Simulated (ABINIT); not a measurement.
# Beyond one shot: BAs (F-43m), part 2 of 2

How far does self-consistency move the gap of BAs (F-43m)?

ABINIT 10.8.3; PBE and many-body steps on it, plane waves. Known limits of the many-body steps: not at the basis limit; no spin-orbit coupling; coarse k mesh.

So far. Step 11 (QSGW, cycle 3): Against the cycle before, the gap moves by +0.016 eV.

## (14) QSGW, cycle 4

This step: QSGW on PBE, plane waves, norm-conserving pseudopotentials.

run.abi reads:

```
acell 3*1.0 Angstrom
rprim 
  -0.000000000000 2.388500000000 2.388500000000
  2.388500000000 -0.000000000000 2.388500000000
  2.388500000000 2.388500000000 -0.000000000000
ntypat 2
znucl 5 33
natom 2
typat 1 2
xred 
  0.000000000000 0.000000000000 0.000000000000
  0.250000000000 0.250000000000 0.250000000000
pp_dirpath "pseudos"
pseudos "B.upf, As.upf"
ecut 44
ngkpt 4 4 4
nshiftk 1
shiftk 0 0 0
kptopt 1
chksymbreak 0
istwfk *1
occopt 1
irdwfk 1
optdriver 4
nband 102
gwcalctyp 28
ecutsigx 44
symsigma 0
nkptgw 8
kptgw 
  0.0000000000 0.0000000000 0.0000000000
  0.2500000000 0.0000000000 0.0000000000
  0.5000000000 0.0000000000 0.0000000000
  0.2500000000 0.2500000000 0.0000000000
  0.5000000000 0.2500000000 0.0000000000
  -0.2500000000 0.2500000000 0.0000000000
  0.5000000000 0.5000000000 0.0000000000
  -0.2500000000 0.5000000000 0.2500000000
bdgw 
  11 23
  11 23
  11 23
  11 23
  11 23
  11 23
  11 23
  11 23
ecuteps 7
irdscr 1
ppmodel 1
irdqps 1
rhoqpmix 0.3
indata_prefix "in"
outdata_prefix "out"
tmpdata_prefix "tmp"
```

Started as:

```
OMP_NUM_THREADS=1 mpirun -n 8 abinit run.abi > log
```

Run time: 70 s. Hardware: 8 MPI ranks of Arm Neoverse V1, shared host; peak memory 1.9 GiB.

Numbers from this step:

```yaml
quasiparticle_gap_on_the_mesh: 2.112 eV
gap_of_the_density_functional_on_the_mesh: 1.453 eV
k_of_the_valence_top: 0, 0, 0
k_of_the_conduction_bottom: 0.5, 0.5, 0
least_direct_quasiparticle_gap_on_the_computed_points: 4.357 eV
```

Against the cycle before, the gap moves by +0.001 eV.

## (15) Screening, 4×4×4 mesh, 102 bands, screening to 190.5 eV

This step: RPA screening on PBE, plane waves, norm-conserving pseudopotentials.

run.abi reads:

```
acell 3*1.0 Angstrom
rprim 
  -0.000000000000 2.388500000000 2.388500000000
  2.388500000000 -0.000000000000 2.388500000000
  2.388500000000 2.388500000000 -0.000000000000
ntypat 2
znucl 5 33
natom 2
typat 1 2
xred 
  0.000000000000 0.000000000000 0.000000000000
  0.250000000000 0.250000000000 0.250000000000
pp_dirpath "pseudos"
pseudos "B.upf, As.upf"
ecut 44
ngkpt 4 4 4
nshiftk 1
shiftk 0 0 0
kptopt 1
chksymbreak 0
istwfk *1
occopt 1
irdwfk 1
optdriver 3
nband 102
ecuteps 7
inclvkb 2
awtr 1
symchi 1
gwcalctyp 28
mbpt_sciss 1.056 eV
nqptdm 1
qptdm 
  0 0 0
indata_prefix "in"
outdata_prefix "out"
tmpdata_prefix "tmp"
```

Run time: 3.7 s. Hardware: 8 MPI ranks; peak memory 0.93 GiB; 29 s of CPU time.

Numbers from this step:

```
ε∞ with local fields, on this mesh, along the program's q direction : 11.82
the same without local fields                                       : 12.79
plasma frequency                                                    : 36.27 eV
plane waves in the screening matrix                                 : 169
```

This screening uses the functional's bands under a rigid shift, the mean opening of the cycle before.

## (16) Screening, 4×4×4 mesh, 102 bands, screening to 190.5 eV

This step: RPA screening on PBE from quasiparticle energies and orbitals, plane waves, norm-conserving pseudopotentials.

run.abi: that of step 15 with these lines changed.

```diff
@@ -29,7 +29,13 @@
 symchi 1
+irdqps 1
 gwcalctyp 28
-mbpt_sciss 1.056 eV
-nqptdm 1
+nqptdm 7
 qptdm 
-  0 0 0
+  0.2500000000 0.0000000000 0.0000000000
+  0.5000000000 0.0000000000 0.0000000000
+  0.2500000000 0.2500000000 0.0000000000
+  0.5000000000 0.2500000000 0.0000000000
+  -0.2500000000 0.2500000000 0.0000000000
+  0.5000000000 0.5000000000 0.0000000000
+  -0.2500000000 0.5000000000 0.2500000000
 indata_prefix "in"
```

mrgscr.stdin reads:

```
2
merged
q0_SCR
out_SCR
1
```

Started as:

```
OMP_NUM_THREADS=1 mpirun -n 8 abinit run.abi > log; mrgscr < mrgscr.stdin
```

It took 12 s on 8 MPI ranks; peak memory 1.1 GiB; 93 s of CPU time.

Numbers from this step:

- plasma frequency: 36.27 eV
- plane waves in the screening matrix: 169

This screening reads the quasiparticle levels of the cycle before.

## (17) QSGW, cycle 5

This step: QSGW on PBE, plane waves, norm-conserving pseudopotentials.

run.abi: that of step 16 with these lines changed.

```diff
@@ -23,12 +23,10 @@
 irdwfk 1
-optdriver 3
+optdriver 4
 nband 102
-ecuteps 7
-inclvkb 2
-awtr 1
-symchi 1
-irdqps 1
 gwcalctyp 28
-nqptdm 7
-qptdm 
+ecutsigx 44
+symsigma 0
+nkptgw 8
+kptgw 
+  0.0000000000 0.0000000000 0.0000000000
   0.2500000000 0.0000000000 0.0000000000
@@ -40,2 +38,16 @@
   -0.2500000000 0.5000000000 0.2500000000
+bdgw 
+  11 23
+  11 23
+  11 23
+  11 23
+  11 23
+  11 23
+  11 23
+  11 23
+ecuteps 7
+irdscr 1
+ppmodel 1
+irdqps 1
+rhoqpmix 0.3
 indata_prefix "in"
```

Started as:

```
OMP_NUM_THREADS=1 mpirun -n 8 abinit run.abi > log
```

Wall time 71 s (8 MPI ranks); peak memory 1.9 GiB.

This step gave:

```yaml
quasiparticle_gap_on_the_mesh: 2.114 eV
gap_of_the_density_functional_on_the_mesh: 1.453 eV
k_of_the_valence_top: 0, 0, 0
k_of_the_conduction_bottom: 0.5, 0.5, 0
least_direct_quasiparticle_gap_on_the_computed_points: 4.358 eV
```

Against the cycle before, the gap moves by +0.002 eV.

## (18) Side by side

Times are wall times on 8 MPI ranks of Arm Neoverse V1, shared host, good to a factor of about two. A run's time includes the screening step that it read.

```tsv
run	mesh	bands	screening cutoff (eV)	DFT gap (eV)	gap on the mesh (eV)	direct (eV)	ε∞ used	time
G0W0	4×4×4	102	190.5	1.453	1.947	4.120	13.99	18 s
QSGW, cycle 1	4×4×4	102	190.5	1.453	2.065	4.317	13.99	83 s
QSGW, cycle 2	4×4×4	102	190.5	1.453	2.095	4.347	11.92	87 s
QSGW, cycle 3	4×4×4	102	190.5	1.453	2.111	4.361	11.86	85 s
QSGW, cycle 4	4×4×4	102	190.5	1.453	2.112	4.357	11.83	85 s
QSGW, cycle 5	4×4×4	102	190.5	1.453	2.114	4.358	11.82	86 s
```

## (19) What came out

```json
{"G0W0": "1.947 eV", "QSGW, cycle 1": "2.065 eV", "QSGW, cycle 2": "2.095 eV", "QSGW, cycle 3": "2.111 eV", "QSGW, cycle 4": "2.112 eV", "QSGW, cycle 5": "2.114 eV", "known limits": "not at the basis limit; no spin-orbit coupling; coarse k mesh"}
```

Only the bands that the input lists are updated; the others, empty or deep, keep the functional's energies or take a rigid shift. QSGW ends at 2.11 eV, +0.17 eV from G0W0, after 5 cycles that took 6.9 min beside the first screening; the last moved the gap by 0.002 eV. Against experiment, by QSGW, cycle 5: the direct gap of 4.36 eV lies +0.24 eV from the measured 4.12 eV (direct, 300 K, 2019); the gap of 2.11 eV lies +0.29 eV from the measured 1.82 eV (indirect, 300 K, 2019); the gap of 2.11 eV lies +0.09 eV from the measured 2.02 eV (indirect, 300 K, 2019). An exciton line or allowed optical edge lies below the quasiparticle gap by the binding energy; a forbidden edge can push the onset above it. These are gaps on the mesh, at modest bands and cutoff. The calculation has static nuclei and no excitons; a measured gap holds zero-point and thermal motion, which mostly lowers it. Bands and cutoff are finite, so the gap is not at the basis limit. The miss can reach some tenths of an eV and take either sign; the mesh is an error of its own. A denser mesh or path gives a starting gap of 1.21 eV: the GW mesh misses a band edge, so its gaps are not the fundamental one. The 4×4×4 mesh is coarse for this cell, which bears on the long-range parts of exchange and screening. In the updated screening the q = 0 part is built from Kohn-Sham bands under a rigid shift, the other q from the quasiparticle levels. The many-body steps are scalar-relativistic: spin-orbit coupling is not in them.

[Paths, hosts, dates, memory and timing lines, banners, echoed tables and standing remarks are left out of the program output.]

[Logs are printed without paths, hosts, clocks, repeated set-up lines and the standing remarks that a program may print on its own settings, such as how far it seeks lower states.]

[Runs of the session that timed out or met a known fault of the program may be left out.]

[Hosts, paths, dates, database ids (printed as entryN), source tags and the programs' standing remarks are cut or masked in the printed files.]

[G0W0 gaps are taken among the corrected bands and points alone; a level outside them can change the order at an edge.]

[Where the unnamed code stands beside ABINIT at settings called matched, ABINIT's density can come from a denser mesh and the files from another edition; pairs whose starting gaps differed by over 0.03 eV were left out, so agreement reads better than it is.]
